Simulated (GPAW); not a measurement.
# How HfS2 absorbs and reflects light

Aim: the dielectric function of HfS2, and the optical constants that follow from it.

Method: DFT, PBE, plane-wave PAW (GPAW data sets), scalar-relativistic, RPA, optical limit, in GPAW 26.7.0.

Most raw output is cut from this account.

## 1. The structure

The structure is trigonal, space group P-3m1 (No. 164). Conventional cell: a = 3.640 Å, b = 3.640 Å, c = 6.056 Å, α = 90.00°, β = 90.00°, γ = 120.00°. Nearest to Hf lie 6 S at 2.54 Å. Nearest to S lie 3 Hf at 2.54 Å. Farther neighbours and most contacts between anions are not listed.

Coordinates:

```cif
data_structure
_symmetry_space_group_name_H-M 'P-3m1'
_symmetry_Int_Tables_number 164
_cell_length_a 3.6397
_cell_length_b 3.6397
_cell_length_c 6.0556
_cell_angle_alpha 90.000
_cell_angle_beta 90.000
_cell_angle_gamma 120.000
_cell_volume 69.47
loop_
_atom_site_label
_atom_site_type_symbol
_atom_site_symmetry_multiplicity
_atom_site_Wyckoff_symbol
_atom_site_fract_x
_atom_site_fract_y
_atom_site_fract_z
_atom_site_occupancy
Hf1 Hf 1 a 0.00000 0.00000 0.00000 1
S1 S 2 d 0.33333 0.66667 0.23605 1
```

## 2. Ground state

First the ground state: is it a metal or has it a gap?

This step: DFT, PBE, plane-wave PAW (GPAW data sets), scalar-relativistic, ground state (GPAW 26.7.0).

The input, gs.py:

```python
from ase import Atoms
from ase.dft.bandgap import bandgap
from gpaw import GPAW, PW, FermiDirac

atoms = Atoms(['Hf', 'S', 'S'],
              cell=[[3.639664179986, 0.000000000000, 0.000000000000],
                    [-1.819832089993, 3.152041641112, 0.000000000000],
                    [0.000000000000, 0.000000000000, 6.055562470000]],
              scaled_positions=[[0.000000000000, 0.000000000000, 0.000000000000],
                                [0.333333333333, 0.666666666667, 0.236047950000],
                                [0.666666666667, 0.333333333333, 0.763952050000]],
              pbc=[True, True, True])
atoms.calc = GPAW(mode=PW(500), xc='PBE', kpts={'size': (7, 7, 4), 'gamma': True},
                  occupations=FermiDirac(0.05), maxiter=150, txt='gs.txt')
print('energy (eV)', atoms.get_potential_energy())
print('Fermi level (eV)', atoms.calc.get_fermi_level())
print('valence electrons', atoms.calc.get_number_of_electrons())
print('gap (eV)', bandgap(atoms.calc, output=None)[0])
print('direct gap (eV)', bandgap(atoms.calc, direct=True, output=None)[0])
atoms.calc.write('gs.gpw')
```

Launch:

```sh
> OMP_NUM_THREADS=1 python gs.py
```

It took 11 s on 1 thread of Arm Neoverse V2, shared host; peak memory 0.16 GiB.

Numbers from this step:

* energy: -20.41 eV
* Fermi energy: 5.425 eV
* gap on the k-mesh: 1.240 eV
* direct gap on the mesh: 1.923 eV
* electrons: 24

There is a gap, 1.24 eV on this mesh (points off the mesh can give less), so no carriers' term is needed.

## 3. Bands for the response

The response needs many more empty bands than the density does.

This step: DFT, PBE, plane-wave PAW (GPAW data sets), scalar-relativistic, bands at fixed density (GPAW 26.7.0).

The input, nscf.py:

```python
from ase.dft.bandgap import bandgap
from gpaw import GPAW, FermiDirac

calc = GPAW('gs.gpw').fixed_density(kpts={'size': (10, 10, 5), 'gamma': True}, nbands=52, convergence={'bands': 46},
                                    occupations=FermiDirac(0.001), txt='nscf.txt')
print('gap (eV)', bandgap(calc, output=None)[0])
print('direct gap (eV)', bandgap(calc, direct=True, output=None)[0])
print('top band over the Fermi level (eV)', min(calc.get_eigenvalues(kpt=k)[45] for k in range(len(calc.get_ibz_k_points()))) - calc.get_fermi_level())
calc.write('full.gpw', mode='all')
```

Launch:

```sh
> OMP_NUM_THREADS=1 python nscf.py
```

Run time: 75 s. Hardware: 1 thread; peak memory 0.26 GiB.

Numbers from this step:

```
gap on the k-mesh      : 1.214 eV
direct gap on the mesh : 1.956 eV
```

## 4. Dielectric function, RPA

Local fields let the induced charge screen the field inside the cell, which as a rule lowers ε, most along directions where the density is uneven.

This step: DFT, PBE, plane-wave PAW (GPAW data sets), scalar-relativistic, RPA, optical limit (GPAW 26.7.0).

The input, df.py:

```python
from gpaw.response.df import DielectricFunction

df = DielectricFunction('full.gpw', frequencies={'type': 'nonlinear', 'domega0': 0.03, 'omega2': 8},
                        ecut=60,
                        eta=0.1,
                        nbands=46,
                        txt='df.txt')
for direction in ['x', 'z']:
    df.get_dielectric_function(xc='RPA', direction=direction, filename=f'df_{direction}.csv')
```

Launch:

```sh
> OMP_NUM_THREADS=1 python df.py
```

Wall time 12 s (1 thread); peak memory 0.34 GiB.

Numbers from this step:

| Property | Result |
| --- | --- |
| electronic dielectric constant ε∞, mean over x, y and z (by symmetry where fewer were run) | 7.138 |
| main peak of Im epsilon, first axis | 2.608 eV |

Some rows of df_x.csv (energy; Re and Im without local fields; Re and Im with them):

```text
0.000000, 9.667123, -0.000000, 8.703017, -0.000000
0.555532, 9.919771, 0.095860, 8.917319, 0.081169
1.143969, 10.935000, 0.279986, 9.772047, 0.234174
1.768324, 14.466620, 1.263213, 12.670194, 1.010961
2.431988, 13.708007, 19.172133, 13.632510, 15.354862
3.138794, 4.625115, 8.790166, 5.075750, 7.239111
3.893091, 2.997175, 2.631143, 2.589672, 2.651963
4.699832, 5.375486, 3.854787, 4.699680, 3.432613
5.564682, 4.706720, 8.771807, 4.713535, 7.474774
6.494155, 0.943085, 8.151246, 1.478846, 7.658983
7.495775, -1.323216, 4.855525, -1.307806, 4.997762
8.578281, -0.256780, 4.441585, -0.349735, 4.119398
9.751884, -0.742392, 3.724347, -0.856367, 3.238534
11.028587, -1.203046, 1.850202, -1.311788, 1.463428
12.422601, -0.334090, 2.011690, -0.089237, 1.183176
13.950874, -0.852001, 1.792752, -0.024069, 1.481310
15.633783, -0.844332, 0.927087, -0.182505, 1.171816
17.496047, -0.403573, 0.353719, 0.007210, 0.801111
19.567954, 0.068488, 0.212884, 0.153190, 0.502738
```

The Im ε has structure finer than the step of the table below, so its rows give means over 0.5 eV, whole bins alone (the curve runs from 0 to 21.9 eV). Peaks (eV: height): E ∥ x 2.62: 17.4, 3.43: 8.82, 6.28: 8.59; E ∥ z 2.55: 1.96, 3.47: 1.83, 6.02: 2.23, 9.82: 5.60, 13.95: 2.24.

Values under the direct gap are tails of Lorentzian lines. Im ε against photon energy; means over each step:

| photon energy (eV) | E ∥ x | E ∥ z |
| --- | --- | --- |
| 0.5 | 0.0733 | 0.0133 |
| 1.0 | 0.189 | 0.0335 |
| 1.5 | 0.515 | 0.0955 |
| 2.0 | 3.55 | 0.714 |
| 2.5 | 14.5 | 1.52 |
| 3.0 | 7.10 | 1.04 |
| 3.5 | 6.59 | 1.44 |
| 4.0 | 2.77 | 1.05 |
| 4.5 | 3.54 | 1.01 |
| 5.0 | 4.43 | 1.28 |
| 5.5 | 6.87 | 1.72 |
| 6.0 | 7.21 | 1.86 |
| 6.5 | 8.03 | 1.66 |
| 7.0 | 6.87 | 2.04 |
| 7.5 | 5.10 | 2.87 |
| 8.0 | 4.37 | 3.55 |
| 8.5 | 4.03 | 3.70 |
| 9.0 | 3.55 | 3.83 |
| 9.5 | 3.30 | 4.80 |
| 10.0 | 2.99 | 5.09 |
| 10.5 | 2.40 | 4.29 |
| 11.0 | 1.55 | 4.15 |
| 11.5 | 1.12 | 2.79 |
| 12.0 | 1.23 | 2.15 |
| 12.5 | 1.20 | 1.64 |
| 13.0 | 1.30 | 1.63 |
| 13.5 | 1.39 | 1.71 |
| 14.0 | 1.41 | 2.16 |
| 14.5 | 1.20 | 1.89 |
| 15.0 | 1.20 | 1.70 |
| 15.5 | 1.20 | 1.71 |
| 16.0 | 0.990 | 1.40 |
| 16.5 | 0.926 | 1.20 |
| 17.0 | 0.764 | 1.23 |
| 17.5 | 0.764 | 1.16 |
| 18.0 | 0.650 | 0.990 |
| 18.5 | 0.606 | 0.831 |
| 19.0 | 0.522 | 0.751 |
| 19.5 | 0.509 | 0.668 |
| 20.0 | 0.443 | 0.527 |
| 20.5 | 0.413 | 0.462 |
| 21.0 | 0.393 | 0.375 |
| 21.5 | 0.386 | 0.350 |

The Re ε by photon energy:

| photon energy (eV) | E ∥ x | E ∥ z |
| --- | --- | --- |
| 0 | 8.70 | 4.01 |
| 1 | 9.48 | 4.15 |
| 2 | 15.2 | 4.96 |
| 3 | 3.63 | 3.52 |
| 4 | 3.25 | 3.45 |
| 5 | 6.20 | 4.39 |
| 6 | 3.41 | 3.99 |
| 7 | 0.00420 | 4.07 |
| 8 | -0.738 | 3.95 |
| 9 | -0.926 | 3.27 |
| 10 | -1.43 | 1.02 |
| 11 | -1.34 | -0.316 |
| 12 | -0.354 | -0.654 |
| 13 | 0.0341 | 0.0884 |
| 14 | -0.0715 | 0.353 |
| 15 | 0.0592 | 0.212 |
| 16 | -0.0682 | -0.0944 |
| 17 | -0.0334 | -0.0699 |
| 18 | 0.0560 | -0.129 |
| 19 | 0.107 | -0.0620 |
| 20 | 0.157 | -0.0375 |
| 21 | 0.241 | 0.105 |

The loss function −Im 1/ε at q → 0 has structure finer than the step of the table below, so its rows give means over 0.5 eV, whole bins alone (the curve runs from 0 to 21.9 eV). Peaks (eV: height): E ∥ x 17.94: 1.64, 19.94: 2.05; E ∥ z 21.08: 2.53.

Values under the direct gap are tails of Lorentzian lines. The loss function −Im 1/ε at q → 0 by energy loss; means over each step:

```csv
energy loss (eV),E ∥ x,E ∥ z
0.5,9.2e-4,8.1e-4
1.0,0.00206,0.00193
1.5,0.00407,0.00477
2.0,0.0142,0.0300
2.5,0.0436,0.0756
3.0,0.117,0.0684
3.5,0.166,0.0866
4.0,0.164,0.0762
4.5,0.107,0.0666
5.0,0.0811,0.0650
5.5,0.0934,0.0916
6.0,0.111,0.103
6.5,0.120,0.0901
7.0,0.145,0.0933
7.5,0.190,0.103
8.0,0.224,0.127
8.5,0.243,0.154
9.0,0.264,0.151
9.5,0.288,0.153
10.0,0.286,0.189
10.5,0.323,0.228
11.0,0.382,0.238
11.5,0.712,0.338
12.0,0.770,0.438
12.5,0.831,0.602
13.0,0.767,0.608
13.5,0.718,0.513
14.0,0.708,0.446
14.5,0.831,0.531
15.0,0.836,0.588
15.5,0.825,0.581
16.0,0.999,0.704
16.5,1.06,0.827
17.0,1.30,0.809
17.5,1.31,0.860
18.0,1.53,0.992
18.5,1.66,1.18
19.0,1.83,1.33
19.5,1.81,1.49
20.0,1.97,1.90
20.5,1.85,2.11
21.0,1.80,2.43
21.5,1.74,2.20
```

The reflectivity at normal incidence has structure finer than the step of the table below, so its rows give means over 0.5 eV, whole bins alone (the curve runs from 0 to 21.9 eV). Peaks (eV: height): E ∥ x 2.70: 48.6, 3.51: 38.9, 7.27: 40.0, 10.95: 44.4, 14.22: 21.9, 15.73: 22.5, 18.50: 19.6; E ∥ z 10.10: 29.3, 11.33: 36.4, 11.87: 30.6, 15.73: 23.9, 16.34: 22.8, 17.83: 22.7, 18.39: 24.2.

The reflectivity at normal incidence by photon energy; means over each step:

| photon energy (eV) | E ∥ x (%) | E ∥ z (%) |
| --- | --- | --- |
| 0.5 | 24.8 | 11.3 |
| 1.0 | 26.0 | 11.7 |
| 1.5 | 28.9 | 12.7 |
| 2.0 | 35.2 | 14.4 |
| 2.5 | 45.2 | 13.8 |
| 3.0 | 32.0 | 11.3 |
| 3.5 | 32.4 | 12.3 |
| 4.0 | 15.6 | 10.6 |
| 4.5 | 19.7 | 11.1 |
| 5.0 | 23.7 | 13.2 |
| 5.5 | 29.5 | 13.4 |
| 6.0 | 30.5 | 13.4 |
| 6.5 | 35.2 | 13.2 |
| 7.0 | 36.9 | 14.8 |
| 7.5 | 36.6 | 17.6 |
| 8.0 | 32.7 | 18.9 |
| 8.5 | 31.7 | 18.9 |
| 9.0 | 33.4 | 19.4 |
| 9.5 | 31.4 | 23.2 |
| 10.0 | 35.9 | 27.6 |
| 10.5 | 37.5 | 25.8 |
| 11.0 | 43.6 | 30.1 |
| 11.5 | 31.2 | 30.8 |
| 12.0 | 23.7 | 28.5 |
| 12.5 | 18.1 | 18.7 |
| 13.0 | 16.3 | 16.2 |
| 13.5 | 16.1 | 11.7 |
| 14.0 | 19.3 | 17.0 |
| 14.5 | 18.0 | 19.8 |
| 15.0 | 17.2 | 17.7 |
| 15.5 | 19.9 | 19.4 |
| 16.0 | 19.7 | 20.8 |
| 16.5 | 21.2 | 19.2 |
| 17.0 | 18.9 | 18.3 |
| 17.5 | 18.1 | 19.1 |
| 18.0 | 16.9 | 20.9 |
| 18.5 | 17.9 | 21.5 |
| 19.0 | 15.1 | 19.5 |
| 19.5 | 13.5 | 20.4 |
| 20.0 | 13.2 | 20.7 |
| 20.5 | 10.8 | 17.2 |
| 21.0 | 10.1 | 16.4 |
| 21.5 | 9.45 | 12.6 |

The Im ε, E ∥ x has structure finer than the step of the table below, so its rows give means over 0.5 eV, whole bins alone (the curve runs from 0 to 21.9 eV). Peaks (eV: height): without local fields 2.55: 19.8, 3.22: 9.37, 6.28: 9.30; with local fields 2.62: 17.4, 3.43: 8.82, 6.28: 8.59.

Values under the direct gap are tails of Lorentzian lines. Im ε, E ∥ x against photon energy; means over each step:

```
photon energy (eV)  without local fields  with local fields
               0.5                0.0865             0.0733
               1.0                 0.225              0.189
               1.5                 0.630              0.515
               2.0                  4.60               3.55
               2.5                  17.1               14.5
               3.0                  7.96               7.10
               3.5                  6.36               6.59
               4.0                  2.83               2.77
               4.5                  3.92               3.54
               5.0                  5.20               4.43
               5.5                  8.13               6.87
               6.0                  8.27               7.21
               6.5                  8.50               8.03
               7.0                  6.95               6.87
               7.5                  5.02               5.10
               8.0                  4.50               4.37
               8.5                  4.27               4.03
               9.0                  3.76               3.55
               9.5                  3.69               3.30
              10.0                  3.40               2.99
              10.5                  2.83               2.40
              11.0                  1.94               1.55
              11.5                  1.75               1.12
              12.0                  1.99               1.23
              12.5                  2.03               1.20
              13.0                  2.02               1.30
              13.5                  2.01               1.39
              14.0                  1.69               1.41
              14.5                  1.50               1.20
              15.0                  1.32               1.20
              15.5                  1.03               1.20
              16.0                 0.819              0.990
              16.5                 0.601              0.926
              17.0                 0.513              0.764
              17.5                 0.360              0.764
              18.0                 0.299              0.650
              18.5                 0.237              0.606
              19.0                 0.236              0.522
              19.5                 0.217              0.509
              20.0                 0.181              0.443
              20.5                 0.171              0.413
              21.0                 0.152              0.393
              21.5                 0.136              0.386
```

At chosen wavelengths:

```csv
wavelength (nm),n x,k x,R (%) x,1/α x,n z,k z,R (%) z,1/α z
1550,3.03,0.021,25.4,5.8 µm,2.02,0.006,11.5,21 µm
1064,3.13,0.039,26.7,2.2 µm,2.05,0.010,11.9,8.1 µm
633,3.86,0.346,35.0,146 nm,2.24,0.153,14.8,330 nm
405,2.49,1.183,26.7,27 nm,1.94,0.198,10.6,163 nm
308,1.96,0.666,14.9,37 nm,1.89,0.204,10.0,120 nm
248,2.64,0.865,24.5,23 nm,2.12,0.324,13.8,61 nm
193,2.19,1.816,35.0,8.5 nm,2.01,0.389,12.7,39 nm
```

Below the direct gap, k and the depth come from the tails of the Lorentzian lines, not from transitions.

Rows near the edge hang on the gap, which this functional as a rule makes too small, and phonon-assisted absorption is left out.

## 5. What came out

```json
{"electronic dielectric constant ε∞, mean over x, y and z (by symmetry where fewer were run) (RPA)": "7.14", "main peak of Im epsilon, first axis": "2.61 eV"}
```

What this shows: At this level (PBE, RPA) HfS2 has a mean ε∞ = 7.14 and n = 3.03 at 1550 nm (E ∥ x), and Im ε peaks at 2.6 eV (E ∥ x). On the mesh the gap is 1.21 eV and the least direct gap 1.96 eV, so on this mesh the band edges lie at different points. Local fields change the static value along x from 9.67 to 8.70 (-10 %). Distinct maxima of Im ε, read by a parabola through the highest points, lie at 2.61 eV (17), 3.42 eV (8.8), 5.58 eV (7.5) and 6.31 eV (8.6) for E ∥ x. The static values by axis are 8.70 (x), 4.01 (z). Excitons and phonon-assisted transitions are missing; PBE gaps are as a rule too small, which pulls the onset down and ε∞ up. Spin-orbit coupling is left out although heavy atoms are present. The sum runs over mesh points, so small or evenly spaced maxima can still be ripples of the mesh. The mesh misses the corner K of the hexagonal zone, so gaps read from it can be too wide where band edges lie there. In this version of GPAW the matrix elements of the optical limit are incomplete, which can lower ε − 1 by up to a tenth where first-row anions or d states rule, and shift it by more in d metals.

[Machine, clock and banner lines and Python warnings are left out of the logs.]

[Logs are printed without paths, hosts, clocks, repeated set-up lines and the standing remarks that a program may print on its own settings, such as how far it seeks lower states.]

[Hosts, paths, dates, database ids (printed as entryN), source tags and the programs' standing remarks are cut or masked in the printed files.]
